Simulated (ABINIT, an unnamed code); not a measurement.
# AlOCl (Pmmn): bands and cutoff in G0W0 with ABINIT

Wanted: a converged G0W0 gap of AlOCl (Pmmn), or an estimate of the limit.

Method: PBEsol and many-body steps on it, plane waves, in ABINIT 10.8.3.

### 1. The starting structure

It takes space group Pmmn (No. 59, orthorhombic). Conventional cell: a = 3.141 Å, b = 3.619 Å, c = 7.926 Å, α = 90.00°, β = 90.00°, γ = 90.00°. Nearest to Al lie 4 O at 1.86 to 1.98 Å and 2 Cl at 2.29 Å. Cl has 2 Al at 2.29 Å nearest. O has 4 Al at 1.86 to 1.98 Å nearest. Farther neighbours and most contacts between anions are not listed.

Structure file:

```cif
data_structure
_symmetry_space_group_name_H-M 'P 1'
_symmetry_Int_Tables_number 1
_cell_length_a 3.1414
_cell_length_b 3.6190
_cell_length_c 7.9260
_cell_angle_alpha 90.000
_cell_angle_beta 90.000
_cell_angle_gamma 90.000
_cell_volume 90.11
loop_
_atom_site_label
_atom_site_type_symbol
_atom_site_fract_x
_atom_site_fract_y
_atom_site_fract_z
_atom_site_occupancy
Al1 Al 0.50000 0.00000 0.89637 1
Al2 Al 0.00000 0.50000 0.10363 1
Cl3 Cl 0.00000 0.00000 0.68555 1
Cl4 Cl 0.50000 0.50000 0.31445 1
O5 O 0.50000 0.50000 0.95139 1
O6 O 0.00000 0.00000 0.04861 1
```

The cell and positions are those that the Materials Project relaxed with its own functionals (PBE, PBE+U or r2SCAN), kept fixed.

### 2. Empty states on the mesh, 4×4×2 mesh, 312 bands

This step: ABINIT 10.8.3; DFT, PBEsol, plane waves, norm-conserving pseudopotentials.

The sums over transitions need many empty states on a uniform mesh; this step solves for them.

Input file run.abi:

```
acell 3*1.0 Angstrom
rprim 
  3.141440150000 0.000000000000 0.000000000000
  0.000000000000 3.619023340000 0.000000000000
  0.000000000000 0.000000000000 7.925986600000
ntypat 3
znucl 13 17 8
natom 6
typat 1 1 2 2 3 3
xred 
  0.500000000000 0.000000000000 0.896373420000
  0.000000000000 0.500000000000 0.103626580000
  0.000000000000 0.000000000000 0.685550880000
  0.500000000000 0.500000000000 0.314449120000
  0.500000000000 0.500000000000 0.951388750000
  0.000000000000 0.000000000000 0.048611250000
pp_dirpath "pseudos"
pseudos "Al.upf, Cl.upf, O.upf"
ecut 36
ngkpt 4 4 2
nshiftk 1
shiftk 0 0 0
kptopt 1
chksymbreak 0
iscf -2
irdden 1
istwfk *1
nband 312
nbdbuf 28
tolwfr 1e-09
nstep 60
prtvol 0
indata_prefix "in"
outdata_prefix "out"
tmpdata_prefix "tmp"
```

Started as:

```console
$ OMP_NUM_THREADS=1 mpirun -n 4 abinit run.abi > log
```

Numbers of over 12 decimals in the logs are rounded to 6 here.

What it wrote:

```text
.Version 10.8.3 of ABINIT. v10.8.2 released Aug 2026.

 Symmetries : space group Pm m n (# 59); Bravais oP (primitive ortho.)
[... echo of the input left out ...]
== DATASET  1 ==================================================================
-   mpi_nproc: 4, omp_nthreads: 1 (-1 if OMP is not activated)

--- !DatasetInfo
iteration_state: {dtset: 1, }
dimensions: {natom: 6, nkpt: 18, mband: 312, nsppol: 1, nspinor: 1, nspden: 1, mpw: 6344, }
cutoff_energies: {ecut:  36.0, pawecutdg:  -1.0, }
[...]
4.32675    4.32789    4.37668    4.38442    4.38453    4.41265    4.41634    4.42069
   4.42321    4.42596    4.43381    4.43505    4.43583    4.44235    4.46254    4.47510
 prteigrs : prtvol=0 or 1, do not print more k-points.

== END DATASET(S) ==============================================================
================================================================================

 -outvars: echo values of variables after computation  --------
            nband         312
             nkpt          18
          spgroup          59
 [... the other variables as echoed above ...]

 Calculation completed.
```

Elapsed: 10 min, on 4 MPI ranks of Arm Neoverse V1, shared host; peak memory 0.93 GiB; 40 min of CPU time.

Numbers from this step:

| Quantity | Value |
| --- | --- |
| gap | 5.750 eV |
| k of the valence top | 0.5, 0, 0 |
| k of the conduction bottom | 0, 0, 0 |
| least direct gap | 5.982 eV |
| k points computed | 18 |
| lowest point of the top converged band, above the valence top | 111.5275 eV |

On this mesh the gap is 5.750 eV.

The density comes from a self-consistent run that is not shown.

### 3. Screening, 4×4×2 mesh, 49 bands, screening to 76.2 eV

The RPA dielectric matrix is built and inverted for each q.

This step: RPA screening on PBEsol, plane waves, norm-conserving pseudopotentials.

run.abi, as its differences from that of step 2:

```diff
@@ -24,10 +24,11 @@
 chksymbreak 0
-iscf -2
-irdden 1
 istwfk *1
-nband 312
-nbdbuf 28
-tolwfr 1e-09
-nstep 60
-prtvol 0
+occopt 1
+irdwfk 1
+optdriver 3
+nband 49
+ecuteps 2.8
+inclvkb 2
+awtr 1
+symchi 1
 indata_prefix "in"
```

What it wrote:

```text
.Version 10.8.3 of ABINIT. v10.8.2 released Aug 2026.

 Symmetries : space group Pm m n (# 59); Bravais oP (primitive ortho.)
[... echo of the input left out ...]
== DATASET  1 ==================================================================
-   mpi_nproc: 4, omp_nthreads: 1 (-1 if OMP is not activated)

--- !DatasetInfo
iteration_state: {dtset: 1, }
dimensions: {natom: 6, nkpt: 18, mband: 49, nsppol: 1, nspinor: 1, nspden: 1, mpw: 6344, }
cutoff_energies: {ecut:  36.0, pawecutdg:  -1.0, }
electrons: {nelect:   3.20000000E+01, charge:   0.00000000E+00, occopt:   1.00000000E+00, tsmear:   1.00000000E-02, }

 SCREENING: Calculation of the susceptibility and dielectric matrices

 Based on a program developped by R.W. Godby, V. Olevano, G. Onida, and L. Reining.
 Incorporated in ABINIT by V. Olevano, G.-M. Rignanese, and M. Torrent.
.Using double precision arithmetic ; gwpc =  8

[... cell and pseudopotentials left out ...]
--------------------------------------------------------------------------------

 ==== K-mesh for the wavefunctions ====
 Number of points in the irreducible wedge :    18
[... list of points left out ...]
 Together with  8 symmetry operations and time-reversal symmetry
 yields    32 points in the full Brillouin Zone.

 ==== Q-mesh for the screening function ====
 Number of points in the irreducible wedge :    18
[... list of points left out ...]
 Together with  8 symmetry operations and time-reversal symmetry
 yields    32 points in the full Brillouin Zone.

 setmesh: FFT mesh size selected  =    24x   24x   54
          total number of points  =        31104

 vcoul_init : cutoff-mode = AUXILIARY_FUNCTION
 q-points for optical limit:   1
     1)      0.000010    0.000020    0.000030

- screening: taking advantage of time-reversal symmetry
- Maximum band index for partially occupied states nbvw = 16
- Remaining bands to be divided among processors   nbcw = 33
- Number of bands treated by each node ~8

 Number of electrons calculated from density =   32.0000; Expected =   32.0000
 average of density, n =  0.052624
 r_s =    1.6554
 omega_plasma =   22.1282 [eV]

 calculating chi0 at frequencies [eV] :
  1    0.000000E+00    0.000000E+00
  2    0.000000E+00    2.212817E+01

--------------------------------------------------------------------------------
  q-point number  1        q = ( 0.000000, 0.000000, 0.000000) [r.l.u.]
--------------------------------------------------------------------------------
[... chi0 elements left out ...]
 For q-point:  0.000010 0.000020 0.000030
  dielectric constant =   2.8450
  dielectric constant without local fields =   3.2904

  Average fulfillment of the sum rule on Im[epsilon] for q-point    1 :     44.79  [%]
[... wings left out ...]
  q-point number  2        q = ( 0.250000, 0.000000, 0.000000) [r.l.u.]
--------------------------------------------------------------------------------
[... chi0 elements left out ...]
  Average fulfillment of the sum rule on Im[epsilon] for q-point    2 :     52.67  [%]

 [... 16 further q-points ...]
```

Wall time 50 s (4 MPI ranks); peak memory 1.5 GiB.

This step gave:

```
ε∞ with local fields, on this mesh, along the program's q direction : 2.845
the same without local fields                                       : 3.290
plasma frequency                                                    : 22.13 eV
plane waves in the screening matrix                                 : 147
```

Local fields lower ε∞ by 14 %. On a Γ-centred mesh this coarse the value itself is usually too large, while a short band sum pulls it down.

### 4. 49 bands, 76.2 eV

The self-energy is evaluated for the states that the input lists, and the levels follow from it, in one-shot runs by the linearised quasiparticle equation.

This step: G0W0 on PBEsol, plane waves, norm-conserving pseudopotentials.

run.abi, as its differences from that of step 3:

```diff
@@ -27,8 +27,17 @@
 irdwfk 1
-optdriver 3
+optdriver 4
 nband 49
+gwcalctyp 0
+ecutsigx 36
+symsigma 1
+nkptgw 2
+kptgw 
+  0.5000000000 0.0000000000 0.0000000000
+  0.0000000000 0.0000000000 0.0000000000
+bdgw 
+  15 18
+  15 18
 ecuteps 2.8
-inclvkb 2
-awtr 1
-symchi 1
+irdscr 1
+ppmodel 1
 indata_prefix "in"
```

What it wrote:

```text
.Version 10.8.3 of ABINIT. v10.8.2 released Aug 2026.

 Symmetries : space group Pm m n (# 59); Bravais oP (primitive ortho.)
[... echo of the input left out ...]
== DATASET  1 ==================================================================
-   mpi_nproc: 4, omp_nthreads: 1 (-1 if OMP is not activated)

--- !DatasetInfo
iteration_state: {dtset: 1, }
dimensions: {natom: 6, nkpt: 18, mband: 49, nsppol: 1, nspinor: 1, nspden: 1, mpw: 6344, }
cutoff_energies: {ecut:  36.0, pawecutdg:  -1.0, }
electrons: {nelect:   3.20000000E+01, charge:   0.00000000E+00, occopt:   1.00000000E+00, tsmear:   1.00000000E-02, }

 SIGMA: Calculation of the GW corrections

 Based on a program developped by R.W. Godby, V. Olevano, G. Onida, and L. Reining.
 Incorporated in ABINIT by V. Olevano, G.-M. Rignanese, and M. Torrent.
.Using double precision arithmetic ; gwpc =  8

[... cell and pseudopotentials left out ...]
--------------------------------------------------------------------------------

 ==== K-mesh for the wavefunctions ====
 Number of points in the irreducible wedge :    18
[... list of points left out ...]
 Together with  8 symmetry operations and time-reversal symmetry
 yields    32 points in the full Brillouin Zone.

 ==== Q-mesh for screening function ====
 Number of points in the irreducible wedge :    18
[... list of points left out ...]
 Together with  8 symmetry operations and time-reversal symmetry
 yields    32 points in the full Brillouin Zone.

 vcoul_init : cutoff-mode = AUXILIARY_FUNCTION
 q-points for optical limit:   1
     1)      0.000010    0.000020    0.000030
 setmesh: FFT mesh size selected  =    36x   40x   81
          total number of points  =       116640

 Number of electrons calculated from density =   32.0000; Expected =   32.0000
 average of density, n =  0.052624
 r_s =    1.6554
 omega_plasma =   22.1282 [eV]

 === KS Band Gaps ===
  >>>> For spin  1
   Minimum direct gap =   5.9824 [eV], located at k-point      :   0.0000  0.0000  0.0000
   Fundamental gap    =   5.7498 [eV], Top of valence bands at :   0.5000  0.0000  0.0000
                                       Bottom of conduction at :   0.0000  0.0000  0.0000
 SIGMA fundamental parameters:
 PLASMON POLE MODEL  1
 number of plane-waves for SigmaX                 6247
 number of plane-waves for SigmaC and W            147
 number of plane-waves for wavefunctions          6247
 number of bands                                    49
 number of independent spin polarizations            1
 number of spinorial components                      1
 number of k-points in IBZ                          18
 number of q-points in IBZ                          18
 number of symmetry operations                       8
 number of k-points in BZ                           32
 number of q-points in BZ                           32
 number of frequencies for dSigma/dE                 9
 frequency step for dSigma/dE [eV]                0.25
 number of omega for Sigma on real axis              0
 max omega for Sigma on real axis  [eV]           0.00
 zcut for avoiding poles [eV]                     0.10

 EPSILON^-1 parameters (SCR file):
 dimension of the eps^-1 matrix on file            147
 dimension of the eps^-1 matrix used               147
 number of plane-waves for wavefunctions          6247
 number of bands                                    49
 number of q-points in IBZ                          18
 number of frequencies                               2
 number of real frequencies                          1
 number of imag frequencies                          1

 matrix elements of self-energy operator (all in [eV])

 Perturbative Calculation

--- !SelfEnergy_ee
iteration_state: {dtset: 1, }
kpoint     : [   0.500,    0.000,    0.000, ]
spin       : 1
KS_gap     :    6.924
QP_gap     :   10.249
Delta_QP_KS:    3.326
data: !SigmaeeData |
     Band     E0 <VxcDFT>   SigX SigC(E0)      Z dSigC/dE  Sig(E)    E-E0       E
       15   2.194 -14.573 -19.074   2.987   0.822  -0.217 -15.817  -1.244   0.949
       16   2.194 -14.573 -19.074   2.987   0.822  -0.217 -15.817  -1.244   0.949
       17   9.117 -11.582  -6.579  -2.562   0.853  -0.173  -9.500   2.081  11.199
       18   9.117 -11.582  -6.579  -2.562   0.853  -0.173  -9.500   2.081  11.199

--- !SelfEnergy_ee
iteration_state: {dtset: 1, }
kpoint     : [   0.000,    0.000,    0.000, ]
spin       : 1
KS_gap     :    5.982
QP_gap     :    8.685
Delta_QP_KS:    2.702
data: !SigmaeeData |
     Band     E0 <VxcDFT>   SigX SigC(E0)      Z dSigC/dE  Sig(E)    E-E0       E
       15   1.896 -15.169 -19.810   3.188   0.820  -0.220 -16.360  -1.191   0.705
       16   1.961 -15.735 -20.080   3.054   0.824  -0.214 -16.798  -1.063   0.898
       17   7.944 -11.467  -6.713  -2.842   0.858  -0.166  -9.828   1.639   9.583
       18   9.101 -10.147  -4.895  -2.872   0.863  -0.159  -8.093   2.054  11.155

== END DATASET(S) ==============================================================
================================================================================

 -outvars: echo values of variables after computation  --------
           etotal      0.0000000000E+00
            nband          49
             nkpt          18
          spgroup          59
 [... the other variables as echoed above ...]

 Calculation completed.
```

Wall time 7.6 s (4 MPI ranks); peak memory 1 GiB.

Numbers from this step:

```
G0W0 gap on the points computed              : 8.634 eV
starting gap on the mesh                     : 5.750 eV
k of the valence top                         : 0.5, 0, 0
k of the conduction bottom                   : 0, 0, 0
Z at the valence top                         : 0.822
Z at the conduction bottom                   : 0.858
least direct G0W0 gap on the computed points : 8.685 eV
```

The gap on the mesh goes from 5.75 eV to 8.63 eV, a correction of +2.88 eV.

### 5. Screening, 4×4×2 mesh, 125 bands, screening to 141.5 eV

This step: RPA screening on PBEsol, plane waves, norm-conserving pseudopotentials.

run.abi, as its differences from that of step 4:

```diff
@@ -27,17 +27,8 @@
 irdwfk 1
-optdriver 4
-nband 49
-gwcalctyp 0
-ecutsigx 36
-symsigma 1
-nkptgw 2
-kptgw 
-  0.5000000000 0.0000000000 0.0000000000
-  0.0000000000 0.0000000000 0.0000000000
-bdgw 
-  15 18
-  15 18
-ecuteps 2.8
-irdscr 1
-ppmodel 1
+optdriver 3
+nband 125
+ecuteps 5.2
+inclvkb 2
+awtr 1
+symchi 1
 indata_prefix "in"
```

What it wrote:

```text
.Version 10.8.3 of ABINIT. v10.8.2 released Aug 2026.

 Symmetries : space group Pm m n (# 59); Bravais oP (primitive ortho.)
[... echo of the input left out ...]
== DATASET  1 ==================================================================
-   mpi_nproc: 4, omp_nthreads: 1 (-1 if OMP is not activated)

--- !DatasetInfo
iteration_state: {dtset: 1, }
dimensions: {natom: 6, nkpt: 18, mband: 125, nsppol: 1, nspinor: 1, nspden: 1, mpw: 6344, }
cutoff_energies: {ecut:  36.0, pawecutdg:  -1.0, }
electrons: {nelect:   3.20000000E+01, charge:   0.00000000E+00, occopt:   1.00000000E+00, tsmear:   1.00000000E-02, }

 SCREENING: Calculation of the susceptibility and dielectric matrices

 Based on a program developped by R.W. Godby, V. Olevano, G. Onida, and L. Reining.
 Incorporated in ABINIT by V. Olevano, G.-M. Rignanese, and M. Torrent.
.Using double precision arithmetic ; gwpc =  8

[... cell and pseudopotentials left out ...]
--------------------------------------------------------------------------------

 ==== K-mesh for the wavefunctions ====
 Number of points in the irreducible wedge :    18
[... list of points left out ...]
 Together with  8 symmetry operations and time-reversal symmetry
 yields    32 points in the full Brillouin Zone.

 ==== Q-mesh for the screening function ====
 Number of points in the irreducible wedge :    18
[... list of points left out ...]
 Together with  8 symmetry operations and time-reversal symmetry
 yields    32 points in the full Brillouin Zone.

 setmesh: FFT mesh size selected  =    30x   30x   60
          total number of points  =        54000

 vcoul_init : cutoff-mode = AUXILIARY_FUNCTION
 q-points for optical limit:   1
     1)      0.000010    0.000020    0.000030

- screening: taking advantage of time-reversal symmetry
- Maximum band index for partially occupied states nbvw = 16
- Remaining bands to be divided among processors   nbcw = 109
- Number of bands treated by each node ~27

 Number of electrons calculated from density =   32.0000; Expected =   32.0000
 average of density, n =  0.052624
 r_s =    1.6554
 omega_plasma =   22.1282 [eV]

 calculating chi0 at frequencies [eV] :
  1    0.000000E+00    0.000000E+00
  2    0.000000E+00    2.212817E+01

--------------------------------------------------------------------------------
  q-point number  1        q = ( 0.000000, 0.000000, 0.000000) [r.l.u.]
--------------------------------------------------------------------------------
[... chi0 elements left out ...]
 For q-point:  0.000010 0.000020 0.000030
  dielectric constant =   2.8504
  dielectric constant without local fields =   3.3261

  Average fulfillment of the sum rule on Im[epsilon] for q-point    1 :     68.00  [%]
[... wings left out ...]
  q-point number  2        q = ( 0.250000, 0.000000, 0.000000) [r.l.u.]
--------------------------------------------------------------------------------
[... chi0 elements left out ...]
  Average fulfillment of the sum rule on Im[epsilon] for q-point    2 :     72.28  [%]

 [... 16 further q-points ...]
```

Run time: 4.1 min. Hardware: 4 MPI ranks; peak memory 3.3 GiB; 17 min of CPU time.

This step gave:

| Item | Value |
| --- | --- |
| ε∞ with local fields, on this mesh, along the program's q direction | 2.850 |
| the same without local fields | 3.326 |
| plasma frequency | 22.13 eV |
| plane waves in the screening matrix | 339 |

[end of part 1 of 2]

[Paths, hosts, dates, memory and timing lines, banners, echoed tables and standing remarks are left out of the program output.]

[Logs are printed without paths, hosts, clocks, repeated set-up lines and the standing remarks that a program may print on its own settings, such as how far it seeks lower states.]

[Runs of the session that timed out or met a known fault of the program may be left out.]

[Hosts, paths, dates, database ids (printed as entryN), source tags and the programs' standing remarks are cut or masked in the printed files.]

[G0W0 gaps are taken among the corrected bands and points alone; a level outside them can change the order at an edge.]

[Where the unnamed code stands beside ABINIT at settings called matched, ABINIT's density can come from a denser mesh and the files from another edition; pairs whose starting gaps differed by over 0.03 eV were left out, so agreement reads better than it is.]
